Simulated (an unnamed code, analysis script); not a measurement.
# Magnetovolume effects in NiSeF, part 2 of 2

Aim: follow the moments and energy of NiSeF as the cell is scaled, from three starts.

unnamed code; PBE with U = 6 eV on Ni d (ortho-atomic projectors), PAW set soft_1.

So far. Step 5 (Factor 0.8, starting moments cut to 30 %): It ends non-magnetic, with 0 μB on the largest site. Step 6 (Factor 0.9, typed moments): It ends weakly spin-polarised, with 0.101 μB on the largest site.

### 7. Factor 1, typed moments

Level of this step: unnamed-code DFT, collinear, cell scaled evenly; PBE+U, PAW set soft_1; PAW set soft_1 (unnamed code).

The input, input.yaml:

```yaml
crystal:
  lattice:
    - [3.149665, 0.0, 0.0]
    - [0.0, 3.817581, 0.0]
    - [0.0, 0.0, 7.851723]
  atoms:
    - { symbol: Ni, position: [0.0, 0.0, 0.10604032], spin: 2.0 }
    - { symbol: Ni, position: [0.5, 0.5, 0.89395968], spin: 2.0 }
    - { symbol: F, position: [0.0, 0.5, 0.68142194] }
    - { symbol: F, position: [0.5, 0.0, 0.31857806] }
    - { symbol: Se, position: [0.5, 0.0, 0.9478179] }
    - { symbol: Se, position: [0.0, 0.5, 0.0521821] }
magnetization:
  spin_polarized: true
kpoints:
  mp_grid: { grid: [7, 6, 3] }
hamiltonian:
  xc: pbe
  hubbard:
    projectors: ortho-atomic
    sites: [{ species: Ni, l: d, u_eff: 6.0 }]
  pseudopotentials: { kind: paw, paw: { folder: soft_1 } }
scf:
  occupations: { method: fermi_dirac, width: 0.05 }
  max_iter: 120
  convergence: { dr2_threshold: 1.0e-08 }
basis:
  ecutwfc: 420.0
output:
  stress: true
```

Command:

```bash
$ dft run input.yaml --threads 1 --pin off --max-ram 2560MiB --backend cpu --events-out ev --progress --plain --runs-dir out
```

Numbers of over 12 decimals in the logs are rounded to 6 here.

The program printed:

```text
[...]
Crystal: 6 atoms, lattice volume = 94.410 Å³
Basis set: ecut = 420 eV, 1833 PW (Γ)
Bands: 52, of which v1, the nominal top of the filled ones, is band 41 counted from 1 (40 counted from 0)
Symmetry: 8 space group operations
[...]
k-points: 32 of 126
[...]
Internal energy: -24217.893331 eV  (E = F + TS)
E sigma→0 (E₀):  -24217.904645 eV
Entropy (-TS):   -0.022628 eV (-3.771 meV/atom)
Fermi energy:    7.044345 eV
[...]
--- Stress (GPa, compression-positive) ---
       54.084448       0.000000       0.000000
        0.000000     109.117943       0.000000
        0.000000       0.000000      26.086758
  P = ⅓ Tr σ = 63.0964 GPa (630.964 kbar)
Occupation matrices written to <dir>
[key lines of the parts left out:]
SCF converged after 22 iterations
Magnetization: 1.1812 μB (41.5906 up, 40.4094 down)
Free energy (F): -24217.915959 eV
```

Run time: 4.4 min. Hardware: 1 thread of Arm Neoverse V1, shared host; peak memory 0.74 GiB.

It ends ferromagnetic, with 0.288 μB on the largest site.

### 8. Factor 1.1, typed moments

input.yaml: that of step 7 with these lines changed.

```diff
@@ -2,5 +2,5 @@
   lattice:
-    - [3.149665, 0.0, 0.0]
-    - [0.0, 3.817581, 0.0]
-    - [0.0, 0.0, 7.851723]
+    - [3.25133655, 0.0, 0.0]
+    - [0.0, 3.94081296, 0.0]
+    - [0.0, 0.0, 8.10517752]
   atoms:
```

The program printed:

```text
[...]
Crystal: 6 atoms, lattice volume = 103.851 Å³
Basis set: ecut = 420 eV, 2045 PW (Γ)
Bands: 52, of which v1, the nominal top of the filled ones, is band 41 counted from 1 (40 counted from 0)
Symmetry: 8 space group operations
[...]
k-points: 32 of 126
[...]
Internal energy: -24220.907052 eV  (E = F + TS)
E sigma→0 (E₀):  -24220.914882 eV
Entropy (-TS):   -0.015661 eV (-2.610 meV/atom)
Fermi energy:    5.671826 eV
[...]
--- Stress (GPa, compression-positive) ---
       32.481514       0.000000       0.000000
        0.000000      75.741860       0.000000
        0.000000       0.000000      13.149407
  P = ⅓ Tr σ = 40.4576 GPa (404.576 kbar)
Occupation matrices written to <dir>
[key lines of the parts left out:]
SCF converged after 22 iterations
Magnetization: 1.6268 μB (41.8134 up, 40.1866 down)
Free energy (F): -24220.922713 eV
```

Wall time 6 min (1 thread); peak memory 0.99 GiB.

It ends ferromagnetic, with 0.456 μB on the largest site.

### 9. Factor 1.16, no spin

input.yaml, the sections that differ from step 8:

```yaml
crystal:
  lattice:
    - [3.30940837, 0.0, 0.0]
    - [0.0, 4.01119945, 0.0]
    - [0.0, 0.0, 8.24994335]
  atoms:
    - { symbol: Ni, position: [0.0, 0.0, 0.10604032] }
    - { symbol: Ni, position: [0.5, 0.5, 0.89395968] }
    - { symbol: F, position: [0.0, 0.5, 0.68142194] }
    - { symbol: F, position: [0.5, 0.0, 0.31857806] }
    - { symbol: Se, position: [0.5, 0.0, 0.9478179] }
    - { symbol: Se, position: [0.0, 0.5, 0.0521821] }
# kpoints, hamiltonian, scf, basis, output: as in step 8
# magnetization: removed
```

The program printed:

```text
[...]
Crystal: 6 atoms, lattice volume = 109.515 Å³
Basis set: ecut = 420 eV, 2149 PW (Γ)
Bands: 47, of which v1, the nominal top of the filled ones, is band 41 counted from 1 (40 counted from 0)
Symmetry: 8 space group operations
[...]
k-points: 32 of 126
[...]
Free energy (F): -24222.026286 eV
[...]
Internal energy: -24221.976475 eV  (E = F + TS)
E sigma→0 (E₀):  -24222.001381 eV
Entropy (-TS):   -0.049811 eV (-8.302 meV/atom)
Fermi energy:    4.851865 eV
[...]
--- Stress (GPa, compression-positive) ---
       22.715652      -0.000000       0.000000
       -0.000000      58.096727       0.000000
        0.000000       0.000000       6.608528
  P = ⅓ Tr σ = 29.1403 GPa (291.403 kbar)
Occupation matrices written to <dir>
[key lines of the parts left out:]
SCF converged after 19 iterations
```

Elapsed: 31 s, on 1 thread; peak memory 0.5 GiB.

This is the reference without moments at this size.

18 more runs differ from these in the same keys alone and are tabled below.

### 10. All sizes

| factor | E typed (meV/atom) | E small | E no spin | largest moment, typed (μB) | small | state, typed | state, small |
| --- | --- | --- | --- | --- | --- | --- | --- |
| 0.8 | 2719.6 | 2719.6 | 2719.6 | 0.00 | 0.00 | non-magnetic | non-magnetic |
| 0.85 | 2033.2 | 2033.2 | 2033.2 | 0.06 | 0.06 | weakly spin-polarised | weakly spin-polarised |
| 0.9 | 1488.9 | 1488.9 | 1489.2 | 0.10 | 0.10 | weakly spin-polarised | weakly spin-polarised |
| 0.95 | 1055.9 | 1055.9 | 1057.3 | 0.18 | 0.18 | ferromagnetic | ferromagnetic |
| 1 | 709.2 | 709.2 | 713.7 | 0.29 | 0.29 | ferromagnetic | ferromagnetic |
| 1.05 | 430.8 | 430.8 | 440.5 | 0.38 | 0.38 | ferromagnetic | ferromagnetic |
| 1.1 | 208.0 | 208.0 | 224.0 | 0.46 | 0.46 | ferromagnetic | ferromagnetic |
| 1.16 | 0.0 | 0.0 | 24.1 | 0.51 | 0.51 | ferromagnetic | ferromagnetic |

### 11. What came out

| Property | Result |
| --- | --- |
| lowest run | factor 1.16, typed moments (an end of the range) |
| largest moment, typed start | 0 μB at 0.8 to 0.513 μB at 1.16 |
| gain by magnetism | 0.0 to 24.1 meV/atom |

In words: From a factor of 0.8 to 1.16 the largest moment goes from 0 to 0.513 μB. The moment is lost at factors of 0.8 or less among those run. Site moments are taken in spheres that grow with the cell. Both magnetic starts, which share one pattern of signs, end on one state at every size; other orders were not tried. The cell's shape and the atoms were not relaxed. The 24 scaled-cell runs took 66 min of wall time, added up. The mesh is coarse for a state with partly filled levels, so small values and close rankings are not settled. Under a U each run can settle in its own orbital filling.

[Logs and program files are shortened in this print: banners, set-up blocks, solver, clock and traceback lines can be left out without a mark of their own.]

[Logs are printed without paths, hosts, clocks, repeated set-up lines and the standing remarks that a program may print on its own settings, such as how far it seeks lower states.]

[Hosts, paths, dates, database ids (printed as entryN), source tags and the programs' standing remarks are cut or masked in the printed files.]

[Where the input sets lower_state_search to off, the program did not look for lower states, so one may exist.]
